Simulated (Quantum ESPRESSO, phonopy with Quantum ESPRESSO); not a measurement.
## SiC (F-43m): thermal conductivity from displaced supercells

Aim: the lattice thermal conductivity of SiC, from forces on displaced supercells.

Experimental results on record:
- thermal conductivity 360 W/m/K near room temperature (given in “Combining the AFLOW GIBBS and Elastic Libraries to efficiently and robustly screen thermo-mechanical properties of solids”, 2017, arXiv:1611.05714)

Calculated with Quantum ESPRESSO 7.5; DFT LDA, scalar-relativistic, plane waves, GBRV ultrasoft pseudopotentials.

**Measured values to reproduce.**

“On melting of silicon carbide under pressure” (2012, arxiv:1210.3244) quotes from earlier work for SiC, 3C polytype (zincblende) (single crystals from silicon oxide and carbon black reaction at 2800 K, annealed in air): lattice constant a (a of cubic 3C-SiC starting crystals) 4.357 Å [Starting-material characterisation; no method, uncertainty or temperature given].

For SiC, 3C (beta, cubic zinc blende) (literature average; scatter up to 0.2), “Infrared properties of SiC particles” (1999, arxiv:astro-ph/9903031) quotes earlier work: ε∞ (high-frequency dielectric constant) 6.49 [average of published experimental values; polytype label garbled in the row, 3C inferred …].

Most raw output is cut from this account.

### Step 1. The structure

The structure is cubic, space group F-43m (No. 216). The conventional cell has a = 4.358 Å, b = 4.358 Å, c = 4.358 Å, α = 90.00°, β = 90.00°, γ = 90.00°. Si has 4 C at 1.89 Å nearest. Nearest to C lie 4 Si at 1.89 Å. Farther neighbours are not listed.

### Step 2. A first coarse run

A cheap single point shows whether the cell is a metal or an insulator and how far it is from rest; that sets the k-mesh and the occupations of what follows.

probe.in reads:

```
 &control
    calculation='scf',
    prefix='x',
    outdir='./tmp',
    pseudo_dir='./pseudo',
    tprnfor=.true.,
    tstress=.true.,
    verbosity='high',
 /
 &system
    ibrav=0,
    nat=2,
    ntyp=2,
    ecutwfc=45.0,
    ecutrho=270.0,
    occupations='smearing',
    smearing='gaussian',
    degauss=0.01,
 /
 &electrons
    conv_thr=1.0d-07,
    mixing_beta=0.7,
    electron_maxstep=100,
 /
ATOMIC_SPECIES
 Si     28.0850  Si.upf
 C      12.0110  C.upf
CELL_PARAMETERS angstrom
     0.000000000    2.179000000    2.179000000
     2.179000000    0.000000000    2.179000000
     2.179000000    2.179000000    0.000000000
ATOMIC_POSITIONS crystal
 Si     0.000000000   0.000000000   0.000000000
 C      0.250000000   0.250000000   0.250000000
K_POINTS automatic
 8 8 8 0 0 0
```

The run is started by

```bash
OMP_NUM_THREADS=1 mpirun -n 8 pw.x -nk 8 -in probe.in > probe.out
```

Wall time 1.4 s (8 MPI ranks of Arm Neoverse V2, shared host); 8.6 s of CPU time.

Numbers from this step:

```yaml
volume_per_atom: 10.35 Å³
pressure: -4.518 GPa
gap_on_the_k_mesh: 1.318 eV
```

The start is under -4.5 GPa at this level and looks like an insulator or semiconductor on this mesh.

### Step 3. Finding the static equilibrium

The vibrations must be taken about the equilibrium of this functional, not about the starting cell, so the structure is relaxed.

relax.in reads:

```
 &control
    calculation='vc-relax',
    prefix='x',
    outdir='./tmp',
    pseudo_dir='./pseudo',
    tprnfor=.true.,
    tstress=.true.,
    forc_conv_thr=2.0d-05,
    etot_conv_thr=1.0d-07,
    nstep=40,
 /
 &system
    ibrav=0,
    nat=2,
    ntyp=2,
    ecutwfc=45.0,
    ecutrho=270.0,
    occupations='fixed',
    nbnd=6,
 /
 &electrons
    conv_thr=1.0d-11,
    mixing_beta=0.7,
    electron_maxstep=100,
 /
 &ions
 /
 &cell
    press_conv_thr=0.1,
 /
ATOMIC_SPECIES
 Si     28.0850  Si.upf
 C      12.0110  C.upf
CELL_PARAMETERS angstrom
     0.000000000    2.179000000    2.179000000
     2.179000000    0.000000000    2.179000000
     2.179000000    2.179000000    0.000000000
ATOMIC_POSITIONS crystal
 Si     0.000000000   0.000000000   0.000000000
 C      0.250000000   0.250000000   0.250000000
K_POINTS automatic
 10 10 10 0 0 0
```

The run is started by

```bash
OMP_NUM_THREADS=1 mpirun -n 8 pw.x -nk 8 -in relax.in > relax.out
```

It took 4.4 s on 8 MPI ranks; 29 s of CPU time.

Step by step:

```tsv
step	energy less that of the first step (eV)	largest force (eV/Å)	volume (Å³)
1	0.0000	0.0000	20.69
2	-0.0059	0.0000	20.22
3	-0.0060	0.0000	20.27
4	-0.0060	0.0000	20.27
5	-0.0058	0.0000	20.27
```

```tsv
conventional cell, symmetrised	before	after	change
a (Å)	4.358	4.328	-0.7 %
b (Å)	4.358	4.328	-0.7 %
c (Å)	4.358	4.328	-0.7 %
volume (Å³/atom)	10.35	10.14	-2.0 %
```

The relaxed structure:

```
CELL_PARAMETERS angstrom
0.00000 2.16412 2.16412
2.16412 0.00000 2.16412
2.16412 2.16412 0.00000
ATOMIC_POSITIONS crystal
Si 0.00000 0.00000 0.00000
C 0.25000 0.25000 0.25000
```

This step gave:

* volume per atom: 10.14 Å³
* pressure: -0.007000 GPa
* gap on the k-mesh: 1.301 eV

After the last step pw.x solved the final cell once more on a basis chosen for it, which moves the energy without moving the atoms.

### Step 4. Self-consistent run

A tight ground state at this cell gives the energy of this member; its pressure is the stress at this cutoff, which can carry an offset from the finite basis.

scf.in reads:

```
 &control
    calculation='scf',
    prefix='x',
    outdir='./tmp',
    pseudo_dir='./pseudo',
    tprnfor=.true.,
    tstress=.true.,
 /
 &system
    ibrav=0,
    nat=2,
    ntyp=2,
    ecutwfc=45.0,
    ecutrho=270.0,
    occupations='fixed',
    nbnd=6,
 /
 &electrons
    conv_thr=1.0d-12,
    mixing_beta=0.7,
    electron_maxstep=100,
 /
ATOMIC_SPECIES
 Si     28.0850  Si.upf
 C      12.0110  C.upf
CELL_PARAMETERS angstrom
     0.000000000    2.164000000    2.164000000
     2.164000000    0.000000000    2.164000000
     2.164000000    2.164000000    0.000000000
ATOMIC_POSITIONS crystal
 Si     0.000000000   0.000000000   0.000000000
 C      0.250000000   0.250000000   0.250000000
K_POINTS automatic
 12 12 12 0 0 0
```

The run is started by

```bash
OMP_NUM_THREADS=1 mpirun -n 8 pw.x -nk 8 -in scf.in > scf.out
```

It took 2.1 s on 8 MPI ranks.

Numbers from this step:

```
volume per atom : 10.13 Å³
pressure        : 0.02900 GPa
```

On a basis chosen for the relaxed cell the pressure is 0.029 GPa, small enough for phonons.

### Step 5. Zone-centre response

In a polar crystal the Born charges and ε∞ give the long-range dipole term that a finite supercell misses. They are those of this k-mesh and were not tested on a denser one; where the gap is small they converge slowly, and the LO modes with them.

ph.in reads:

```
phonons
 &inputph
    prefix='x',
    outdir='./tmp',
    fildyn='x.dyn',
    tr2_ph=1.0d-18,
    epsil=.true.,
 /
0.000000000 0.000000000 0.000000000
```

scf.in is that of step 4.

The run is started by

```bash
OMP_NUM_THREADS=1 mpirun -n 8 ph.x -nk 8 -in ph.in > ph.out
```

Run time: 16 s. Hardware: 8 MPI ranks; 1.7 min of CPU time.

This step gave:

| Item | Value |
| --- | --- |
| Γ frequencies | -6.36, -6.36, -6.36, 798.7, 798.7, 798.7 cm⁻¹ (negative: imaginary) |
| Γ symmetry | T_2 G_15 P_4 I+R, T_2 G_15 P_4 I+R, T_2 G_15 P_4 I+R, T_2 G_15 P_4 I+R, T_2 G_15 P_4 I+R, T_2 G_15 P_4 I+R |

ε∞:

```
6.92 0.00 0.00
0.00 6.92 0.00
0.00 0.00 6.92
```

Born charge (rows field, columns displacement), before the sum rule (e), principal values of the symmetric part by kind of site:

```tsv
atom	atoms with these values	low	middle	high	mean
Si1	1	2.73	2.73	2.73	2.73
C2	1	-2.73	-2.73	-2.73	-2.73
```

In full for Si1:

```
2.73 0.00 0.00
0.00 2.73 0.00
0.00 0.00 2.73
```

The Born charges sum to zero within 0.0024 e; the rest is removed before use. Acoustic frequencies in this log differ from zero by the error of the sum rule, which ph.x does not impose.

### Step 6. A displaced supercell

One atom (for the harmonic constants) or a pair of atoms (for the cubic ones) is moved by a few hundredths of an ångström; the forces on all atoms give a column of force constants. The threshold is tight because the forces are small.

System of this step: SiC. The cell holds 54 atoms: 27 Si and 27 C. Its edges and angles: a = 9.181 Å, b = 9.181 Å, c = 9.181 Å, α = 60.0°, β = 60.0°, γ = 60.0°. It derives from SiC, repeated 3×3×3.

disp-00001.in reads:

```
 &control
    calculation='scf',
    prefix='x',
    outdir='./tmp',
    pseudo_dir='./pseudo',
    tprnfor=.true.,
    disk_io='none',
 /
 &system
    ibrav=0,
    nat=54,
    ntyp=2,
    ecutwfc=45.0,
    ecutrho=270.0,
    occupations='fixed',
    nbnd=110,
 /
 &electrons
    conv_thr=1.0d-11,
    mixing_beta=0.7,
    electron_maxstep=100,
 /
ATOMIC_SPECIES
 Si     28.0850  Si.upf
 C      12.0110  C.upf
CELL_PARAMETERS angstrom
     0.000000000    6.492000000    6.492000000
     6.492000000    0.000000000    6.492000000
     6.492000000    6.492000000    0.000000000
ATOMIC_POSITIONS crystal
 Si     0.002178394   0.000000000   0.000000000
 Si     0.333333333   0.000000000   0.000000000
 Si     0.666666667   0.000000000   0.000000000
 Si     0.000000000   0.333333333   0.000000000
 Si     0.333333333   0.333333333   0.000000000
 Si     0.666666667   0.333333333   0.000000000
 Si     0.000000000   0.666666667   0.000000000
 Si     0.333333333   0.666666667   0.000000000
[... 42 atom lines left out ...]
 C      0.750000000   0.416666667   0.750000000
 C      0.083333333   0.750000000   0.750000000
 C      0.416666667   0.750000000   0.750000000
 C      0.750000000   0.750000000   0.750000000
K_POINTS automatic
 3 3 3 0 0 0
```

The run is started by

```bash
OMP_NUM_THREADS=1 mpirun -n 4 pw.x -nk 4 -in disp-00001.in > disp-00001.out
```

The job ended after 12 min (4 MPI ranks; 42 min of CPU time).

Numbers from this step:

- gap on the k-mesh: 1.443 eV

At this level the gap is 1.44 eV on the k-mesh of the self-consistent run, which can miss the band edges.

### Step 7. Harmonic phonons by phonopy

This step: DFT LDA, scalar-relativistic, plane waves, GBRV ultrasoft pseudopotentials (phonopy with Quantum ESPRESSO 4.10.0 / 7.5).

Elapsed: 12 min, on 8 threads; 81 min of CPU time.

This step gave:

```
point group                              : -43m
highest frequency                        : 974.3 cm⁻¹
Debye temperature from the second moment : 1190 K
lowest frequency on the path             : 0 cm⁻¹
zero-point energy                        : 0.2222 eV/cell
Γ frequencies                            : 0, 0, 0, 798.9, 798.9, 798.9 cm⁻¹ (negative: imaginary)
```

Phonopy, LO-TO term from ph.x's tensors. The phonon branches at the labelled points (cm⁻¹):

```tsv
point	branch 1	branch 2	branch 3	branch 4	branch 5	branch 6
Γ	0	0	0	799	799	974
halfway	269	269	402	782	782	923
X	371	371	625	772	772	853
halfway	367	396	609	770	772	854
U	353	446	568	765	766	860
jump to K	353	446	568	765	766	860
halfway	215	314	427	779	795	899
Γ	0	0	0	799	799	974
halfway	189	189	408	786	786	924
L	268	268	610	772	772	849
halfway	322	392	568	769	770	856
W	398	440	552	756	778	856
halfway	384	399	594	764	775	854
X	371	371	625	772	772	853
```

The modes has structure finer than the step of the table below, so its rows give means over 25 cm⁻¹, whole bins alone (the curve runs from -10 to 1011 cm⁻¹). Peaks (cm⁻¹: height): C 773.7: 0.0572, 857.2: 0.0272; Si 356.2: 0.0102, 555.3: 0.0118, 773.7: 0.0132, 863.6: 0.00229.

Phonopy on the run's constants, 21x21x21 mesh, Gaussian sigma 7.3 cm⁻¹. Table of modes by wavenumber; means over each step; values in 1/cm⁻¹/cell:

```tsv
wavenumber (cm⁻¹)	C	Si
25	7.7e-6	1.9e-5
50	3.6e-5	8.7e-5
75	9.7e-5	2.3e-4
100	1.3e-4	3.2e-4
125	2.6e-4	6.3e-4
150	3.7e-4	9.1e-4
175	5.0e-4	0.00127
200	7.3e-4	0.00191
225	9.8e-4	0.00264
250	0.00145	0.00417
275	0.00206	0.00640
300	0.00219	0.00739
325	0.00223	0.00840
350	0.00219	0.00971
375	0.00172	0.00898
400	0.00115	0.00614
425	0.00104	0.00588
450	8.0e-4	0.00446
475	4.9e-4	0.00197
500	5.6e-4	0.00255
525	6.8e-4	0.00487
550	7.0e-4	0.0103
575	3.3e-4	0.00671
600	8.2e-5	0.00276
625	5.8e-6	4.3e-4
650	0	3.4e-6
675	0	0
700	0	0
725	1.1e-5	4.6e-7
750	0.00820	0.00136
775	0.0453	0.0108
800	0.0107	0.00356
825	1.8e-4	2.2e-5
850	0.0148	0.00112
875	0.0124	0.00153
900	0.00378	9.9e-4
925	0.00225	7.8e-4
950	0.00128	5.1e-4
975	3.1e-4	1.3e-4
```

Harmonic. Thermo, by row:

```tsv
T (K)	F_vib (meV/atom)	S (J/mol-atom/K)	C_V (J/mol-atom/K)
0	111.1	0	0
50	111.1	0.083	0.285
100	110.9	0.791	2.276
150	110.2	2.254	5.194
200	108.5	4.163	8.211
250	105.8	6.303	11.01
300	102	8.531	13.42
350	96.96	10.75	15.4
400	90.83	12.92	16.99
450	83.59	14.99	18.26
500	75.3	16.97	19.27
550	66.01	18.85	20.09
600	55.78	20.63	20.75
650	44.65	22.31	21.29
700	32.68	23.9	21.73
750	19.89	25.42	22.11
800	6.35	26.85	22.42
850	-7.93	28.22	22.69
900	-22.89	29.52	22.91
950	-38.52	30.77	23.11
1000	-54.77	31.96	23.28
```

No LO-TO term. The modes at Γ (shares of kinetic energy by element, %):

```tsv
mode	frequency (cm⁻¹)	symmetry	Si %	C %
1	0.0	T2	70	30
2	0.0	T2	70	30
3	0.0	T2	70	30
4	798.9	T2	30	70
5	798.9	T2	30	70
6	798.9	T2	30	70
```

Displacements in mode 6 (798.9 cm⁻¹), the largest set to 1:
```
Si1  0.00 -0.43  0.09
C2   0.00  1.00 -0.22
```

No mode is imaginary beyond numerical noise along the path.

The time given is that of the 2 pw.x runs on displaced cells behind this step.

### Step 8. Outcome

```yaml
kappa_at_300_k: not obtained
```

What this shows: The third-order batch did not finish on sound settings.

Comparison with the measured values:

| quantity | measured | LDA GBRV ultrasoft, Quantum ESPRESSO |
| --- | --- | --- |
| lattice constant a (Å) | 4.357 | 4.328 (-0.7 %) |
| ε∞ (mean of the tensor) | 6.49 | 6.92 (+6.7 %) |

Measured values from arxiv:1210.3244 (2012) and arxiv:astro-ph/9903031 (1999).

Verdict: The lattice constant a is off by -0.7 %: good agreement. The ε∞ is off by +6.7 %: good agreement. The grades are ours: good and fair within 0.7 and 1.5 % for the lattice constant a and 7 and 18 % for the ε∞. For lattice constants the calculation has a static lattice, without zero-point motion or thermal expansion.

[Logs are printed without paths, hosts, clocks, repeated set-up lines and the standing remarks that a program may print on its own settings, such as how far it seeks lower states.]

[Hosts, paths, dates, database ids (printed as entryN), source tags and the programs' standing remarks are cut or masked in the printed files.]

[A step with changed settings may run another functional than the one named; its input shows which.]

[Of the runs on displaced cells, only some may be shown.]
